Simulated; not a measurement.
# H_F (0) in a 72-atom cell of MgF2 (P4_2/mnm), part 2 of 2

One charge state (0) of a hydrogen on a lattice site in MgF2 (P4_2/mnm), run in a cell of 72 host atoms with 1 F taken out and 1 H put in.

Plane-wave PAW DFT, PBEsol; relaxation and single points of a defect supercell.

So far: Set-up; Geometry, PBEsol.

## Step 3: Single point

Level of this step: plane-wave PAW DFT, PBEsol; single point of a neutral defect supercell on the structure relaxed with PBEsol; PAW set soft_1.

The relaxed structure is kept and the sampling changed to a 2×2×2 shifted mesh. This run also reports how far each state near the gap is spread.

The sampling is now a 2×2×2 shifted mesh.

q0.point/input.yaml

```yaml
crystal:
  checkpoint: "../q0.relax.run"
  host: checkpoint
basis:
  ecutwfc: 420
  xc_grid: 2
hamiltonian:
  xc: pbesol
  pseudopotentials: { kind: paw, paw: { folder: soft_1 }, xc_functional: pbe }
kpoints:
  mp_grid: { grid: [2, 2, 2], shift: [0.5, 0.5, 0.5] }
scf:
  occupations: { method: fermi_dirac, width: 0.01 }
  max_iter: 60
output:
  forces: true
  eigenvalues: true
  charged_corrections:
    epsilon: [2.03, 2.03, 2.06]
    static_epsilon: [5.73, 5.73, 4.84]
    defect_position: [0.401731, 0.598269, 0.5]
  eigenstates: { localisation: true }
  populations: true
  band_densities: [{ bands: [v1, v1] }, { bands: [c1, c1] }]
  write_density: true
  write_potential: true
  volumetric_format: npy
checkpoint:
  read: "../q0.relax.run"
  write: "../q0.point.run"
  compress: false
  write_wavefunctions: false
  write_every: 100000
```

Run with:

```console
dft run input.yaml --threads 4 --pin off --max-ram 7536MiB --backend cpu --events-out ev --progress --plain --runs-dir out
```

Numbers of over 12 decimals in the logs are rounded to 6 here.

Log:

```text
[...]
crystal.checkpoint: the structure is that of <dir>, a `relax` run, at its step 5: its result, under pbesol at a charge of 0 e; 72 atoms read, 0 with a starting moment; crystal.structure_sha256 for this input is
[...]
Crystal: 72 atoms, lattice volume = 791.292 Å³
Basis set: ecut = 420 eV, 15483 PW (Γ), exchange–correlation on 128×128×128 points (8 copies of the dense FFT grid, shifted against one another)
Bands: 357, of which v1, the nominal top of the filled ones, is band 285 counted from 1 (284 counted from 0)
Symmetry: 1 space group operations
[...]
k-points: 4 of 8 (time reversal used)
[...]
SCF iter   3: F=-83643.655295 eV  HF=-83643.655295 eV  |F-HF|=4.20e-8  |Δ(HF+E_count)|=   4.97e-7  Δρ=2.94e-6  dr2=2.41e-8  ethr=1.75e-11  ⟨swp⟩=11.0  Hψ=9027  notcnv=0
SCF 1 converged in 3 iterations: F = -83643.655295 eV  dr2 = 2.41e-8
[...]
SCF converged after 3 iterations
Free energy (F): -83643.655295 eV
[...]
Internal energy: -83643.655295 eV  (E = F + TS)
E sigma→0 (E₀):  -83643.655295 eV
Fermi energy:    6.672715 eV
[...]
--- Forces (eV/Å), atoms counted from 1 ---
  atom   1  Mg    -0.00430213     0.00032629    -0.00297567
  atom   2  Mg    -0.00150814     0.00076476     0.00258152
  [... 6 atoms left out ...]
  atom   9  F     -0.00010305     0.00321194     0.00274829
  [... 5 atoms left out ...]
  atom  15  F     -0.00001300     0.00176324    -0.00209596
  [... 9 atoms left out ...]
  atom  25  Mg     0.00177417    -0.00264880    -0.00050209
  [... 2 atoms left out ...]
  atom  28  H     -0.00109966    -0.00019667    -0.00032302
  [... 4 atoms left out ...]
  atom  33  F     -0.00031276     0.00040190     0.00099623
  [... 14 atoms left out ...]
  atom  48  F      0.00076991    -0.00031753    -0.00085013
  [... 13 atoms left out ...]
  atom  62  Mg     0.00005567     0.00019923    -0.00238848
  [... 2 atoms left out ...]
  atom  65  F     -0.00018602     0.00079453     0.00352592
  [... 2 atoms left out ...]
  atom  68  Mg     0.00014114    -0.00089371     0.00217168
  [... 2 atoms left out ...]
  atom  71  F     -0.00034163    -0.00076897    -0.00163689
  [... 1 atom left out ...]
  max |Σ_I F_I| component: 2.20e-5 eV/Å
--- Band table (eV) ---
[...]
[... further k-points left out ...]
--- Löwdin populations: 72 sites ---
  site symbol       q [e]
     0     Mg      8.3441
     1     Mg      8.3442
  [... 6 atoms left out ...]
     8      F      7.7780
  [... 5 atoms left out ...]
    14      F      7.7780
  [... 9 atoms left out ...]
    24     Mg      8.3817
  [... 2 atoms left out ...]
    27      H      1.6635
  [... 4 atoms left out ...]
    32      F      7.7775
  [... 14 atoms left out ...]
    47      F      7.7784
  [... 13 atoms left out ...]
    61     Mg      8.3800
  [... 2 atoms left out ...]
    64      F      7.7780
  [... 2 atoms left out ...]
    67     Mg      8.3801
  [... 2 atoms left out ...]
    70      F      7.7780
  [... 1 atom left out ...]
  spilling = 0.004324 (of n_electrons = 570.000000)
--- Band densities, each state counted as filled ---
  window                                       electrons  max residual (eV)  cut levels
  bands: [v1, v1]                               2.000000            8.1e-10           0
  bands: [c1, c1]                               2.000000             2.1e-4           0
```

The job ended after 2.1 min (4 threads of Arm Neoverse N1, shared host; peak memory 4.8 GiB).

Under PBEsol at a 2×2×2 shifted mesh the largest force component on this structure is 0.00 eV/Å.

States next to the filling edge at the first k-point, on the run's own zero (eigenstates.tsv). The participation number counts the atoms that a state is spread over, of 72; bands count from 0.

```csv
spin,band,energy (eV),occupation,participation,largest share on,share
both,279,1.746,2.00,34.7,F42,0.04
both,280,1.794,2.00,29.3,F6,0.07
both,281,1.811,2.00,36.0,F48,0.04
both,282,1.818,2.00,36.0,F17,0.05
both,283,2.013,2.00,46.1,F40,0.03
both,284,3.663,2.00,2.2,H28,0.68
both,285,9.687,0.00,69.4,F40,0.02
both,286,10.676,0.00,55.3,Mg25,0.04
both,287,10.725,0.00,52.0,H28,0.04
both,288,11.108,0.00,52.4,F6,0.04
both,289,11.643,0.00,31.4,H28,0.12
```

Under PBEsol at the first k-point of a 2×2×2 shifted mesh, the highest filled state is spread over 2 of 72 atoms, and the lowest empty one, 6.02 eV above it, is spread over 69 of 72 atoms.

Löwdin populations of the atoms near the centre, and their excess over far atoms of the same element, which can also hold differences between inequivalent host sites (the log counts sites from 0):

```csv
atom,distance from the centre (Å),electrons,excess
H28,0.00,1.663,-
Mg25,1.98,8.382,0.038
Mg68,1.98,8.380,0.036
Mg62,1.98,8.380,0.036
F48,2.56,7.778,0.002
F71,2.81,7.778,0.002
F15,2.81,7.778,0.002
F65,2.82,7.778,0.002
```

Smooth density of the highest filled band in the ab plane at fractional z = 0.500, through the centre, with atoms of Mg and F and H within 0.45 Å of it.

Values in units of 1e-1 Å⁻³, 13 rows by 16 columns, each cell a mean:
```
0.0 0.0 0.0 0.0 0.0 0.0 0.0 0.0 0.0 0.0 0.0 0.0 0.0 0.0 0.0 0.0
0.0 0.0 0.0 0.0 0.0 0.0 0.0 0.0 0.0 0.0 0.0 0.0 0.0 0.0 0.0 0.0
0.0 0.0 0.0 0.1 0.1 0.0 0.0 0.0 0.0 0.0 0.0 0.0 0.0 0.0 0.0 0.0
0.0 0.0 0.0 0.1 0.0 0.5 0.7 0.4 0.1 0.0 0.0 0.0 0.0 0.0 0.0 0.0
0.0 0.0 0.0 0.0 0.5 2.3 6.0 2.7 0.5 0.1 0.0 0.0 0.0 0.0 0.0 0.0
0.0 0.0 0.0 0.0 0.4 2.4 8.2 3.6 0.6 0.1 0.0 0.0 0.0 0.0 0.0 0.0
0.0 0.0 0.0 0.0 0.1 0.5 1.0 0.7 0.2 0.2 0.0 0.0 0.0 0.0 0.0 0.0
0.0 0.0 0.0 0.0 0.0 0.0 0.1 0.0 0.2 1.6 0.5 0.0 0.0 0.0 0.0 0.0
0.0 0.0 0.0 0.0 0.0 0.0 0.0 0.0 0.0 0.2 0.3 0.1 0.0 0.0 0.0 0.0
0.0 0.0 0.0 0.0 0.0 0.0 0.0 0.0 0.0 0.0 0.0 0.0 0.0 0.0 0.0 0.0
0.0 0.0 0.0 0.0 0.0 0.0 0.0 0.0 0.0 0.0 0.0 0.0 0.0 0.0 0.0 0.0
0.0 0.0 0.0 0.0 0.0 0.0 0.0 0.0 0.0 0.0 0.0 0.0 0.0 0.0 0.0 0.0
0.0 0.0 0.0 0.0 0.0 0.0 0.0 0.0 0.0 0.0 0.0 0.0 0.0 0.0 0.0 0.0
```
Columns run along a (9.3 Å), rows up along b (9.3 Å). Atoms in or near the plane, at fractional coordinates: Mg at (0.25, 0.25), F at (0.40, 0.10), F at (0.10, 0.40), Mg at (0.25, 0.75), H at (0.40, 0.60), F at (0.10, 0.90), Mg at (0.75, 0.25), F at (0.90, 0.10), F at (0.60, 0.40), Mg at (0.75, 0.75), F at (0.90, 0.60), F at (0.60, 0.90).

Smooth density of the lowest empty band in the ab plane at fractional z = 0.500, through the centre, with atoms of Mg and F and H within 0.45 Å of it.

Values in units of 1e-2 Å⁻³, 13 rows by 16 columns, each cell a mean:
```
0.1 0.9 0.3 0.2 0.3 0.3 0.2 0.2 0.1 0.9 0.4 0.2 0.3 0.3 0.3 0.3
0.1 1.4 0.4 0.2 0.3 0.3 0.3 0.2 0.1 0.9 0.6 0.2 0.4 0.4 0.4 0.3
0.2 0.1 0.2 0.2 0.2 0.2 0.2 0.2 0.1 0.1 0.1 0.2 0.3 0.4 0.4 0.3
0.3 0.3 0.3 0.2 0.1 0.1 0.2 0.1 0.1 0.2 0.3 0.2 0.2 0.2 0.2 0.2
0.2 0.3 0.3 0.2 0.2 0.4 1.0 0.4 0.1 0.2 0.2 0.3 0.2 0.1 1.0 0.2
0.2 0.3 0.2 0.2 0.1 0.3 1.4 0.6 0.2 0.1 0.2 0.3 0.2 0.1 1.4 0.3
0.1 0.1 0.1 0.1 0.1 0.1 0.2 0.2 0.1 0.1 0.1 0.2 0.2 0.2 0.1 0.2
0.1 1.8 0.4 0.1 0.2 0.2 0.2 0.1 0.1 1.2 0.9 0.1 0.3 0.4 0.3 0.3
0.1 0.4 0.2 0.2 0.2 0.3 0.2 0.2 0.1 0.4 0.2 0.2 0.3 0.4 0.4 0.3
0.3 0.3 0.3 0.2 0.3 0.2 0.3 0.2 0.2 0.2 0.3 0.2 0.3 0.3 0.4 0.3
0.3 0.4 0.4 0.3 0.2 0.1 0.1 0.1 0.2 0.3 0.4 0.3 0.2 0.2 0.2 0.1
0.2 0.4 0.4 0.4 0.3 0.3 1.8 0.5 0.2 0.3 0.4 0.4 0.3 0.2 2.2 0.5
0.2 0.2 0.2 0.3 0.2 0.1 0.3 0.1 0.2 0.2 0.2 0.3 0.3 0.1 0.4 0.1
```
Columns run along a (9.3 Å), rows up along b (9.3 Å). Atoms in or near the plane, at fractional coordinates: Mg at (0.25, 0.25), F at (0.40, 0.10), F at (0.10, 0.40), Mg at (0.25, 0.75), H at (0.40, 0.60), F at (0.10, 0.90), Mg at (0.75, 0.25), F at (0.90, 0.10), F at (0.60, 0.40), Mg at (0.75, 0.75), F at (0.90, 0.60), F at (0.60, 0.90).

Valence density in the ab plane at fractional z = 0.500, through the centre, with atoms of Mg and F and H within 0.45 Å of it. It is the smooth field of the valence electrons, not physical close to the nuclei.

Ten steps, logarithmic in the rise over the least value, from '0' (0 e/Å³) to '9' (23 e/Å³), each cell a mean:
```
13442000000001344200000000
25874100000002587410000000
26875100000002687520000000
14553110000001355311000000
01221466200000122147620000
00001799500000000279940000
00001698400000000168831100
00000243111100000024313431
10000000123210000000025763
10000000124310000000036874
10000000012210000000025663
01110000001100111000002321
13542000000001354200000000
26874100000002587410000000
26874100000002687410000000
14553111000001355311100000
01221476200000122147620000
00001799500000000279940000
00001698411000000169831100
00000133134310000013313331
10000001257631000000025763
10000001368741000000036874
10000000256531000000025663
01110000022210111000002221
```
Columns run along a (9.3 Å), rows up along b (9.3 Å). Atoms in or near the plane, at fractional coordinates: Mg at (0.25, 0.25), F at (0.40, 0.10), F at (0.10, 0.40), Mg at (0.25, 0.75), H at (0.40, 0.60), F at (0.10, 0.90), Mg at (0.75, 0.25), F at (0.90, 0.10), F at (0.60, 0.40), Mg at (0.75, 0.75), F at (0.90, 0.60), F at (0.60, 0.90).

## Step 4: What came out

```json
{"charge": "0", "total moment": "none, the run has no spin polarisation", "energy gained in the first finished relaxation of this state as set up": "0.79 eV, from the randomly displaced start", "largest displacement from the ideal sites": "0.02 Å", "neighbours of H28": "Mg 1.98, Mg 1.98, Mg 1.98, F 2.56, F 2.81, F 2.81, F 2.81, F 2.82, F 2.82, F 2.82, F 2.82, F 2.82 Å", "move of H28 off its site": "0.01 Å", "highest filled state at the first k-point": "spread over 2 of 72 atoms", "lowest empty state at the first k-point": "6.02 eV above it, spread over 69 of 72 atoms"}
```

What this shows: At charge 0 the cell relaxes by 0.79 eV from its start (a figure that depends in part on that start) in its first finished relaxation; after the last one (PBEsol) atoms stand up to 0.02 Å from the ideal sites; at the first k-point the highest filled state is spread over 2 of 72 atoms and the lowest empty one lies 6.02 eV above it. place-levels (PBEsol) holds charge 0 at 0 μB, and puts (+1/0) at 1.39 eV and (0/−1) at 6.93 eV (with band filling) above the valence top, with a gap of 6.89 eV. The energy fell by 0.787 eV from the randomly displaced start; against the sites as typed, Mg25 ends farthest off, by 0.02 Å, once the mean shift is taken out. What this leaves open: PBEsol makes the gap too small and tends to spread out bound carriers.

[Logs are printed without paths, hosts, clocks, repeated set-up lines and the standing remarks that a program may print on its own settings, such as how far it seeks lower states.]

[Hosts, paths, dates, database ids (printed as entryN), source tags and the programs' standing remarks are cut or masked in the printed files.]

[A defect's name tells the site on which it was built; relaxed atoms can leave that site.]

[For some hosts the program warned that the k-mesh of the response run may be too coarse for force constants and the static dielectric constant; such warnings are not shown here.]
